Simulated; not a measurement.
# Br_O in Al2O3 (R-3c), charge 0

Wanted: the geometry of Br_O at charge 0 in Al2O3 (R-3c), and the states that it brings. We take a cell of 80 host atoms with 1 O taken out and 1 Br put in.

Program: an electronic-structure code. Level of theory: plane-wave PAW DFT, PBEsol; relaxation and single points of a defect supercell. Results are calculated unless marked as measured.

**1. Set-up**

The cell holds 80 atoms: 32 Al, 47 O and 1 Br. Cell: a = 10.278 Å, b = 10.278 Å, c = 10.278 Å, α = 55.3°, β = 55.3°, γ = 55.3°. It derives from Al2O3 (space group R-3c). Nearest the centre at fractional (0.625, 0.278, 0.472): Br49 at 0.00 Å, Al2 at 1.86 Å, Al41 at 1.86 Å, Al53 at 1.97 Å, Al54 at 1.97 Å, O16 at 2.53 Å, O80 at 2.53 Å, O58 at 2.62 Å.

The host's dielectric constants go in as inputs: (3.29, 3.29, 3.26) for the electrons alone, (9.66, 9.66, 11.75) with the ions, from a response run on this crystal (DFPT, PBEsol) at that run's own cell.

The cell's shortest repeat is 9.5 Å.

Spin is on, and the cell's moment is fixed at 1 μB.

**2. Geometry, PBEsol**

Each atom starts 0.05 Å or so off its site in a random direction: a symmetric start keeps its symmetry, and would miss off-centre moves and Jahn–Teller distortions. Forces are taken at one point at (¼, ¼, ¼). The electron count is odd, so at least one spin is unpaired; this run locks the moment at 1 μB.

Input file q0_M1.relax/input.yaml:

```yaml
crystal:
  lattice:
    - [4.77330533, 2.75586912, 8.67524507]
    - [-4.77330533, 2.75586912, 8.67524507]
    - [0.0, -5.51173823, 8.67524507]
  atoms:
    - { symbol: Al, position: [0.3239766, 0.3239766, 0.3239766] }
    - { symbol: Al, position: [0.4260234, 0.4260234, 0.4260234] }
    - { symbol: Al, position: [0.0739766, 0.0739766, 0.0739766] }
    - { symbol: Al, position: [0.1760234, 0.1760234, 0.1760234] }
    - { symbol: O, position: [0.22208415, 0.02791585, 0.375] }
    - { symbol: O, position: [0.47208415, 0.125, 0.27791585] }
    - { symbol: O, position: [0.02791585, 0.375, 0.22208415] }
    - { symbol: O, position: [0.375, 0.22208415, 0.02791585] }
    - { symbol: O, position: [0.125, 0.27791585, 0.47208415] }
    - { symbol: O, position: [0.27791585, 0.47208415, 0.125] }
    - { symbol: Al, position: [0.3239766, 0.3239766, 0.8239766] }
    - { symbol: Al, position: [0.4260234, 0.4260234, 0.9260234] }
    - { symbol: Al, position: [0.0739766, 0.0739766, 0.5739766] }
    - { symbol: Al, position: [0.1760234, 0.1760234, 0.6760234] }
    - { symbol: O, position: [0.22208415, 0.02791585, 0.875] }
    - { symbol: O, position: [0.47208415, 0.125, 0.77791585] }
    - { symbol: O, position: [0.02791585, 0.375, 0.72208415] }
    - { symbol: O, position: [0.375, 0.22208415, 0.52791585] }
    - { symbol: O, position: [0.125, 0.27791585, 0.97208415] }
    - { symbol: O, position: [0.27791585, 0.47208415, 0.625] }
    - { symbol: Al, position: [0.3239766, 0.8239766, 0.3239766] }
    - { symbol: Al, position: [0.4260234, 0.9260234, 0.4260234] }
    - { symbol: Al, position: [0.0739766, 0.5739766, 0.0739766] }
    - { symbol: Al, position: [0.1760234, 0.6760234, 0.1760234] }
    - { symbol: O, position: [0.22208415, 0.52791585, 0.375] }
    - { symbol: O, position: [0.47208415, 0.625, 0.27791585] }
    - { symbol: O, position: [0.02791585, 0.875, 0.22208415] }
    - { symbol: O, position: [0.375, 0.72208415, 0.02791585] }
    - { symbol: O, position: [0.125, 0.77791585, 0.47208415] }
    - { symbol: O, position: [0.27791585, 0.97208415, 0.125] }
    - { symbol: Al, position: [0.3239766, 0.8239766, 0.8239766] }
    - { symbol: Al, position: [0.4260234, 0.9260234, 0.9260234] }
    - { symbol: Al, position: [0.0739766, 0.5739766, 0.5739766] }
    - { symbol: Al, position: [0.1760234, 0.6760234, 0.6760234] }
    - { symbol: O, position: [0.22208415, 0.52791585, 0.875] }
    - { symbol: O, position: [0.47208415, 0.625, 0.77791585] }
    - { symbol: O, position: [0.02791585, 0.875, 0.72208415] }
    - { symbol: O, position: [0.375, 0.72208415, 0.52791585] }
    - { symbol: O, position: [0.125, 0.77791585, 0.97208415] }
    - { symbol: O, position: [0.27791585, 0.97208415, 0.625] }
    - { symbol: Al, position: [0.8239766, 0.3239766, 0.3239766] }
    - { symbol: Al, position: [0.9260234, 0.4260234, 0.4260234] }
    - { symbol: Al, position: [0.5739766, 0.0739766, 0.0739766] }
    - { symbol: Al, position: [0.6760234, 0.1760234, 0.1760234] }
    - { symbol: O, position: [0.72208415, 0.02791585, 0.375] }
    - { symbol: O, position: [0.97208415, 0.125, 0.27791585] }
    - { symbol: O, position: [0.52791585, 0.375, 0.22208415] }
    - { symbol: O, position: [0.875, 0.22208415, 0.02791585] }
    - { symbol: Br, position: [0.625, 0.27791585, 0.47208415] }
    - { symbol: O, position: [0.77791585, 0.47208415, 0.125] }
    - { symbol: Al, position: [0.8239766, 0.3239766, 0.8239766] }
    - { symbol: Al, position: [0.9260234, 0.4260234, 0.9260234] }
    - { symbol: Al, position: [0.5739766, 0.0739766, 0.5739766] }
    - { symbol: Al, position: [0.6760234, 0.1760234, 0.6760234] }
    - { symbol: O, position: [0.72208415, 0.02791585, 0.875] }
    - { symbol: O, position: [0.97208415, 0.125, 0.77791585] }
    - { symbol: O, position: [0.52791585, 0.375, 0.72208415] }
    - { symbol: O, position: [0.875, 0.22208415, 0.52791585] }
    - { symbol: O, position: [0.625, 0.27791585, 0.97208415] }
    - { symbol: O, position: [0.77791585, 0.47208415, 0.625] }
    - { symbol: Al, position: [0.8239766, 0.8239766, 0.3239766] }
    - { symbol: Al, position: [0.9260234, 0.9260234, 0.4260234] }
    - { symbol: Al, position: [0.5739766, 0.5739766, 0.0739766] }
    - { symbol: Al, position: [0.6760234, 0.6760234, 0.1760234] }
    - { symbol: O, position: [0.72208415, 0.52791585, 0.375] }
    - { symbol: O, position: [0.97208415, 0.625, 0.27791585] }
    - { symbol: O, position: [0.52791585, 0.875, 0.22208415] }
    - { symbol: O, position: [0.875, 0.72208415, 0.02791585] }
    - { symbol: O, position: [0.625, 0.77791585, 0.47208415] }
    - { symbol: O, position: [0.77791585, 0.97208415, 0.125] }
    - { symbol: Al, position: [0.8239766, 0.8239766, 0.8239766] }
    - { symbol: Al, position: [0.9260234, 0.9260234, 0.9260234] }
    - { symbol: Al, position: [0.5739766, 0.5739766, 0.5739766] }
    - { symbol: Al, position: [0.6760234, 0.6760234, 0.6760234] }
    - { symbol: O, position: [0.72208415, 0.52791585, 0.875] }
    - { symbol: O, position: [0.97208415, 0.625, 0.77791585] }
    - { symbol: O, position: [0.52791585, 0.875, 0.72208415] }
    - { symbol: O, position: [0.875, 0.72208415, 0.52791585] }
    - { symbol: O, position: [0.625, 0.77791585, 0.97208415] }
    - { symbol: O, position: [0.77791585, 0.97208415, 0.625] }
  host:
    repeats: [2, 2, 2]
    atoms:
      - { symbol: Al, position: [0.6479532, 0.6479532, 0.6479532] }
      - { symbol: Al, position: [0.8520468, 0.8520468, 0.8520468] }
      # ... 8 more atoms of the perfect host
basis:
  ecutwfc: 420
  xc_grid: 2
hamiltonian:
  xc: pbesol
  pseudopotentials: { kind: paw, paw: { folder: soft_1 }, xc_functional: pbe }
kpoints:
  mp_grid: { grid: [1, 1, 1], shift: [0.25, 0.25, 0.25] }
magnetization:
  spin_polarized: true
  initial_magnetization: 1
  spin_locking: { lock_magnetization: hard }
scf:
  occupations: { method: fixed }
  max_iter: 60
output:
  forces: true
  charged_corrections:
    epsilon: [3.29, 3.29, 3.26]
    static_epsilon: [9.66, 9.66, 11.75]
    defect_position: [0.625, 0.277916, 0.472084]
relax:
  f_tol: 0.02
  max_steps: 80
  random_displacement: { amplitude: 0.05, seed: 6536 }
checkpoint:
  write: "../q0_M1.relax.run"
  compress: false
  write_wavefunctions: true
  write_every: 100000
```

Started as:

```bash
$ dft run input.yaml --threads 4 --pin off --max-ram 7536MiB --backend cpu --events-out ev --progress --plain --runs-dir out
```

Numbers of over 12 decimals in the logs are rounded to 6 here.

The program printed:

```text
[... repeated set-up lines and file paths are left out, and long positions are rounded to six places ...]
Engine: dft, x86_64-unknown-linux-gnu
Pseudopotentials: kind: paw
Pseudopotential: Al, paw, valence charge 3, recommended cutoff 420 eV (normal), soft_1/Al.paw
Pseudopotential: O, paw, valence charge 6, recommended cutoff 420 eV (normal), soft_1/O.paw
Pseudopotential: Br, paw, valence charge 7, recommended cutoff 420 eV (normal), soft_1/Br.paw
Functional definition: PBEsol
  exchange = pbesol_x
  correlation = pbesol_c
Crystal: 80 atoms, lattice volume = 684.717 Å³
Basis set: ecut = 420 eV, 13355 PW (Γ), exchange–correlation on 144×144×144 points (8 copies of the dense FFT grid, shifted against one another)
Bands: 273, of which v1, the nominal top of the filled ones, is band 193 counted from 1 (192 counted from 0)
Symmetry: 1 space group operations
k-points: 1
Non-local potential: Al, projectors of the file, l = 0: 2, l = 1: 2, l = 2: 1
Non-local potential: O, projectors of the file, l = 0: 2, l = 1: 2, l = 2: 1
Non-local potential: Br, projectors of the file, l = 0: 2, l = 1: 2, l = 2: 2
PAW form: soft (Blöchl's): semilocal exchange-correlation on the pseudo side does not see the compensation charge
PAW frozen core: Al, regenerated for the run's functional, and the local potential with it (the file was generated under x = pbe(κ = 0.804, μ = 0.219515), c = pbe(β = 0.066725))
PAW frozen core: O, regenerated for the run's functional, and the local potential with it (the file was generated under x = pbe(κ = 0.804, μ = 0.219515), c = pbe(β = 0.066725))
PAW frozen core: Br, regenerated for the run's functional, and the local potential with it (the file was generated under x = pbe(κ = 0.804, μ = 0.219515), c = pbe(β = 0.066725))
PAW one-centre angular grid: Al, 110 points (default); XC on 64 Gauss nodes
PAW one-centre angular grid: O, 110 points (default); XC on 64 Gauss nodes
PAW one-centre angular grid: Br, 110 points (default); XC on 64 Gauss nodes
Initial density: superposition of atomic densities (chi_scale 0.1, normalization cell, long waves kept (reshape's long-wave potential 0.28 eV rms))
Starting moments: Σ|m| = 1 μB on 80 of 80 sites
Initial wavefunctions: pseudopotential atomic-orbital guess
Functional: x = pbesol(κ = 0.804, μ = 0.123457), c = pbesol(β = 0.046)
SCF iter   1: F=—  HF=-46014.444328 eV  |F-HF|=—  |Δ(HF+E_count)|=         —  Δρ=5.84e-2 (↑5.78e-2 ↓5.84e-2)  dr2=8.79e1  dr2_m=2.40e-3  M=1.000 μB ∫|m|=1.000 μB  β_m=0.30  ethr=3.10e-3  ⟨swp⟩=5.0  Hψ=1700  notcnv=0  defer=150
preconditioner: auto → Resta (q_TF=auto, 2.479 Å⁻¹)  ε∞=3.3  [insulator: Δε(μ)=0.937 eV  Ē_g=18.258 eV  n_scr=174 (ndim 8)  ℏωp=27.8 eV  f_vac=0.000  ε∞_Penn≈3.3]
spin=Collinear: Resta preconditioning applied to the charge; magnetization (m = ρ↑ − ρ↓) channel mixes plain (no charge-response kernel on spin).
SCF iter   2: F=—  HF=-45995.508906 eV  |F-HF|=—  |Δ(HF+E_count)|=    1.89e1  Δρ=2.86e-2 (↑2.80e-2 ↓2.86e-2)  dr2=2.19e1  dr2_m=1.42e-3  M=1.000 μB ∫|m|=1.002 μB  β_m=0.43  ethr=3.10e-3  ⟨swp⟩=2.0  Hψ=932  notcnv=0  defer=148
SCF iter   3: F=—  HF=-45989.541286 eV  |F-HF|=—  |Δ(HF+E_count)|=    5.97e0  Δρ=1.23e-2 (↑1.20e-2 ↓1.23e-2)  dr2=2.04e0  dr2_m=3.30e-4  M=1.000 μB ∫|m|=1.007 μB  β_m=0.69  ethr=3.10e-3  ⟨swp⟩=2.0  Hψ=814  notcnv=0  defer=153
SCF iter   4: F=—  HF=-45989.117259 eV  |F-HF|=—  |Δ(HF+E_count)|=   4.24e-1  Δρ=1.00e-3 (↑9.58e-4 ↓1.00e-3)  dr2=1.61e-2  dr2_m=4.23e-5  M=1.000 μB ∫|m|=1.019 μB  β_m=0.76  ethr=5.29e-4  ⟨swp⟩=2.0  Hψ=628  notcnv=0  defer=157
SCF iter   5: F=—  HF=-45989.121844 eV  |F-HF|=—  |Δ(HF+E_count)|=   4.59e-3  Δρ=4.86e-4 (↑4.86e-4 ↓4.77e-4)  dr2=4.31e-3  dr2_m=2.50e-6  M=1.000 μB ∫|m|=1.021 μB  β_m=0.72  ethr=4.17e-6  ⟨swp⟩=2.0  Hψ=787  notcnv=0  defer=157
SCF iter   6: F=—  HF=-45989.122322 eV  |F-HF|=—  |Δ(HF+E_count)|=   4.78e-4  Δρ=1.71e-4 (↑1.71e-4 ↓1.71e-4)  dr2=5.98e-4  dr2_m=5.58e-7  M=1.000 μB ∫|m|=1.021 μB  β_m=0.78  ethr=1.12e-6  ⟨swp⟩=2.0  Hψ=835  notcnv=0  defer=157
SCF iter   7: F=—  HF=-45989.122511 eV  |F-HF|=—  |Δ(HF+E_count)|=   1.88e-4  Δρ=4.00e-5 (↑3.93e-5 ↓4.00e-5)  dr2=4.19e-5  dr2_m=2.60e-8  M=1.000 μB ∫|m|=1.021 μB  β_m=0.89  ethr=1.55e-7  ⟨swp⟩=2.0  Hψ=682  notcnv=0  defer=157
SCF iter   8: F=—  HF=-45989.122538 eV  |F-HF|=—  |Δ(HF+E_count)|=   2.75e-5  Δρ=2.70e-5 (↑2.70e-5 ↓2.68e-5)  dr2=1.42e-5  dr2_m=3.41e-9  M=1.000 μB ∫|m|=1.021 μB  β_m=0.73  ethr=2.60e-9  ⟨swp⟩=4.0  Hψ=1380  notcnv=0
SCF iter   9: F=-45989.122536 eV  HF=-45989.122535 eV  |F-HF|=8.21e-8  |Δ(HF+E_count)|=   2.54e-6  Δρ=3.70e-6 (↑3.70e-6 ↓3.63e-6)  dr2=2.47e-7  dr2_m=3.50e-9  M=1.000 μB ∫|m|=1.021 μB  ethr=2.60e-9  ⟨swp⟩=3.0  Hψ=1220  notcnv=0
SCF 1 converged in 9 iterations: F = -45989.122536 eV  dr2 = 2.47e-7
  greatest PAW one-centre occupation: 0.956 electrons in one spin orbital (limit 2), on the Br atom at site 48 (counted from 0), in its partial waves of l = 0
relax step   1: F+E_penalty+E_count = -45989.12253553 eV  Δ(F+E_penalty+E_count) = +0.000e0 eV  max|allowed force component| = 1.140e1 eV/Å  Δτ_max = 0.0000 Å  (9 SCF iters, dr2 threshold 1.00e-5 eV, accepted)
[... the SCF cycles and remarks between the steps are left out from here to the last step ...]
relax step   2: F+E_penalty+E_count = -45995.05759735 eV  Δ(F+E_penalty+E_count) = -5.935e0 eV  max|allowed force component| = 3.975e0 eV/Å  Δτ_max = 0.1948 Å  (5 SCF iters, dr2 threshold 1.00e-4 eV, accepted)
relax step   3: F+E_penalty+E_count = -45997.17051863 eV  Δ(F+E_penalty+E_count) = -2.113e0 eV  max|allowed force component| = 5.312e-1 eV/Å  Δτ_max = 0.2000 Å  (6 SCF iters, dr2 threshold 1.00e-4 eV, accepted)
relax step   4: F+E_penalty+E_count = -45997.21993148 eV  Δ(F+E_penalty+E_count) = -4.941e-2 eV  max|allowed force component| = 8.900e-2 eV/Å  Δτ_max = 0.0378 Å  (5 SCF iters, dr2 threshold 1.76e-5 eV, accepted)
relax step   5: F+E_penalty+E_count = -45997.22277540 eV  Δ(F+E_penalty+E_count) = -2.844e-3 eV  max|allowed force component| = 8.258e-3 eV/Å  Δτ_max = 0.0058 Å  (5 SCF iters, dr2 threshold 4.95e-7 eV, accepted)
iter 1 solved again at ethr=3.55e-11 eV; its pass at ethr=3.10e-3 eV (dr2=1.37e-7 eV) is discarded
SCF iter   1: F=—  HF=-45997.222775 eV  |F-HF|=—  |Δ(HF+E_count)|=         —  Δρ=2.79e-6 (↑2.79e-6 ↓2.66e-6)  dr2=1.36e-7  dr2_m=3.08e-10  M=1.000 μB ∫|m|=1.021 μB  β_m=0.30  ethr=3.55e-11  ⟨swp⟩=1.0  Hψ=1242  notcnv=0  defer=150
SCF iter   2: F=-45997.222775 eV  HF=-45997.222775 eV  |F-HF|=9.95e-9  |Δ(HF+E_count)|=   2.12e-8  Δρ=1.43e-6 (↑1.43e-6 ↓1.37e-6)  dr2=3.63e-8  dr2_m=1.82e-10  M=1.000 μB ∫|m|=1.021 μB  ethr=2.60e-11  ⟨swp⟩=1.0  Hψ=1303  notcnv=0
SCF 6 converged in 2 iterations: F = -45997.222775 eV  dr2 = 3.63e-8
relax step   6: F+E_penalty+E_count = -45997.22277545 eV  Δ(F+E_penalty+E_count) = -5.183e-8 eV  max|allowed force component| = 8.260e-3 eV/Å  Δτ_max = 0.0000 Å  (2 SCF iters, accepted)
NSCF: frozen V_eff on 1 k-points
the band table was solved once a step of the walk had ended and its energy, with any forces and stress, was formed, with the checks that follow a solve (2831 applications of the Hamiltonian). They found nothing against the state; [...]
SCF converged after 2 iterations
Magnetization: 1.0000 μB (193.0000 up, 192.0000 down)
Absolute magnetization: 1.0209 μB (∫|ρ↑−ρ↓|, with the PAW one-centre terms)
Spin contamination: 0.0001 ħ² per cell (⟨S²⟩ above its minimum at these occupations)
Per-site moments (μB) at R_I (Å): [(0.00453157, 0.756028), (0.00294563, 0.722594), (0.00386579, 0.764720), [... 77 left out ...]
Free energy (F): -45997.222775 eV
Harris-Foulkes:  -45997.222775 eV  (|F-HF|=9.95e-9)
Internal energy: -45997.222775 eV  (E = F + TS)
E sigma→0 (E₀):  -45997.222775 eV
Fermi energy:    14.092688 (↑ 14.092688, ↓ 8.005055) eV
--- Per-component energies (eV) ---
  E_band       = 555.451644
  E_kinetic    = 9091.603982
  E_local      = -15430.985769  (includes V_loc(G=0)·N_el)
  E_nonlocal   = 2835.019274
  E_hartree    = 5850.362513
  E_xc         = -4818.203918
  E_vxc        = -5450.374680  (∫ρ·V_xc dr)
  E_paw        = -24293.584395  (= ΣΔE_a)
  E_vpaw       = -2190.577114  (= ΣTr[D̂ρ^β])
  E_aug_tail   = 0.037153  (compensation charges beyond the density's cutoff)
  E_ewald      = -19233.834868
  E_core_change = 2.363253  (= ΣΔE_core)
  E_smearing   = -0.000000  (= −TS)
  E_closure    = -0.000000  (closes the sum)
  Σ components = -45997.222775   (vs F -45997.222775, Δ=0.00e0)
--- Forces (eV/Å), atoms counted from 1 ---
  atom   1  Al    -0.00089035     0.00099380    -0.00363967
  atom   2  Al    -0.00825987    -0.00144553    -0.00203439
  [... 13 atoms left out ...]
  atom  16  O     -0.00055686     0.00325281     0.00054314
  [... 1 atom left out ...]
  atom  18  O     -0.00191969     0.00287346     0.00144056
  [... 22 atoms left out ...]
  atom  41  Al     0.00489125     0.00765580     0.00043573
  [... 3 atoms left out ...]
  atom  45  O     -0.00281760    -0.00012986     0.00329546
  [... 3 atoms left out ...]
  atom  49  Br    -0.00039208     0.00469789    -0.00130693
  [... 3 atoms left out ...]
  atom  53  Al     0.00262935    -0.00397824    -0.00127168
  atom  54  Al     0.00219079    -0.00372424     0.00610384
  [... 3 atoms left out ...]
  atom  58  O     -0.00190872     0.00213923    -0.00136684
  [... 21 atoms left out ...]
  atom  80  O     -0.00214936     0.00165978    -0.00232466
  max |Σ_I F_I| component: 8.41e-6 eV/Å
--- Band table (eV) ---
  k-point 0 ↑: bands = ["-11.3665", "-10.8501", "-10.4851", "-10.4029", [... 265 left out ...] "20.6841", "20.7542", "20.7609", "20.8286"]
  k-point 0 ↓: bands = ["-11.3500", "-10.8341", "-10.4690", "-10.3875", [... 265 left out ...] "20.7234", "20.7963", "20.8015", "20.8691"]
--- Relaxed structure (6 steps of the walk, 6 accepted, 0 SCFs on fresh bases) ---
  F+E_penalty+E_count = -45997.22277545 eV   max|allowed force component| = 8.260e-3 eV/Å
  atoms:
    - { symbol: Al, position: [0.320803, 0.319466, 0.321476] }
    - { symbol: Al, position: [0.381343, 0.459565, 0.415284] }
    [... 13 atoms left out ...]
    - { symbol: O, position: [0.472141, 0.120600, 0.779368] }
    [... 1 atom left out ...]
    - { symbol: O, position: [0.367829, 0.223833, 0.527595] }
    [... 22 atoms left out ...]
    - { symbol: Al, position: [0.868105, 0.334720, 0.290504] }
    [... 3 atoms left out ...]
    - { symbol: O, position: [0.717436, 0.026318, 0.379159] }
    [... 3 atoms left out ...]
    - { symbol: Br, position: [0.624705, 0.296224, 0.453838] }
    [... 3 atoms left out ...]
    - { symbol: Al, position: [0.561268, 0.056432, 0.585652] }
    - { symbol: Al, position: [0.688144, 0.164323, 0.693611] }
    [... 3 atoms left out ...]
    - { symbol: O, position: [0.881612, 0.222432, 0.526188] }
    [... 21 atoms left out ...]
    - { symbol: O, position: [0.777324, 0.970667, 0.629417] }
```

The job ended after 98 s (4 threads of Intel Xeon Platinum 8259CL at 2.50GHz (Skylake/Cascade Lake), shared host; peak memory 2.4 GiB).

The steps of the relaxation:

```tsv
step	energy less that of the first step (eV)	largest force component (eV/Å)
1	0.0000	11.4024
2	-5.9351	3.9748
3	-8.0480	0.5312
4	-8.0974	0.0890
5	-8.1002	0.0083
6	-8.1002	0.0083
```

The atoms that moved most (Å, from the sites as typed, ahead of the random displacement, the mean shift of all atoms taken out):

```tsv
atom	dx	dy	dz	length
Al2	-0.374	0.032	-0.188	0.419
Al41	0.159	0.339	0.188	0.419
Al53	0.023	-0.144	-0.159	0.216
Al54	0.113	-0.092	0.158	0.215
O25	-0.147	-0.063	-0.100	0.189
O7	0.128	0.096	0.100	0.189
Br49	-0.089	0.154	0.000	0.178
Al33	-0.101	-0.072	-0.017	0.125
```

The largest force component ends at 0.0083 eV/Å, within the tolerance of 0.02 eV/Å. The energy fell by 8.10 eV, counted from the randomly displaced start.

Neighbours of Br49 at the end:

```tsv
atom	distance (Å)
Al2	2.197
Al41	2.197
Al54	2.315
Al53	2.315
O16	2.701
O80	2.701
O47	2.704
O65	2.704
O58	2.723
O18	2.723
```

(Continued in part 2 of 3.)

[Logs are printed without paths, hosts, clocks, repeated set-up lines and the standing remarks that a program may print on its own settings, such as how far it seeks lower states.]

[Hosts, paths, dates, database ids (printed as entryN), source tags and the programs' standing remarks are cut or masked in the printed files.]

[A defect's name tells the site on which it was built; relaxed atoms can leave that site.]

[For some hosts the program warned that the k-mesh of the response run may be too coarse for force constants and the static dielectric constant; such warnings are not shown here.]
